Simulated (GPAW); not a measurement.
Two runs on MgO (P6_3mc).

```
Mg O
1.0
     3.30779    0.00000    0.00000
    -1.65389    2.86463    0.00000
     0.00000    0.00000    4.98288
Mg O
2 2
Direct
  0.33333 0.66667 0.00216
  0.66667 0.33333 0.50216
  0.33333 0.66667 0.40244
  0.66667 0.33333 0.90244
```

The cell and positions are those that the Materials Project relaxed with its own functionals (PBE, PBE+U or r2SCAN), kept fixed. This is not the form that MgO usually takes at ambient conditions.

The first (GPAW, G0W0 on LDA, PAW, 3×3×4 mesh, 56 bands, screening to 65 eV, Godby-Needs plasmon pole) moved the gap on the mesh from 3.37 eV to 5.31 eV.

What gap does the second give (GPAW, G0W0 with rALDA vertex on LDA, PAW, 3×3×4 mesh, 26 bands, screening to 39 eV, Godby-Needs plasmon pole)?

5.93 eV, that is +0.62 eV from the first. 

These stock PAW sets were not made for GW.

In the G0W0 with rALDA vertex run levels were corrected at 1 k point alone, so a gap called «on the mesh» is the least over those, and an edge elsewhere would be missed.

Wall times in the study that this comes from, which may hold more runs than are used here (GPAW, LDA, MgO, 4 atoms, k-mesh 3×3×4, cutoff 600 eV), all on 4 MPI ranks of Arm Neoverse V2, shared host:

| run | bands | screening cutoff | frequencies | wall time |
| --- | --- | --- | --- | --- |
| states at fixed density | 66 | – | – | 9.3 s |
| GW | 56 | 65 eV | plasmon pole | 26 s |
| GW | 26 | 39 eV | plasmon pole | 8.8 s |

Each time is that of one step. Some steps read the files of earlier runs, which need not all be listed here.

[Paths, hosts, dates, memory and timing lines, banners, echoed tables and standing remarks are left out of the program output.]

[Logs are printed without paths, hosts, clocks, repeated set-up lines and the standing remarks that a program may print on its own settings, such as how far it seeks lower states.]

[Runs of the session that timed out or met a known fault of the program may be left out.]

[Hosts, paths, dates, database ids (printed as entryN), source tags and the programs' standing remarks are cut or masked in the printed files.]
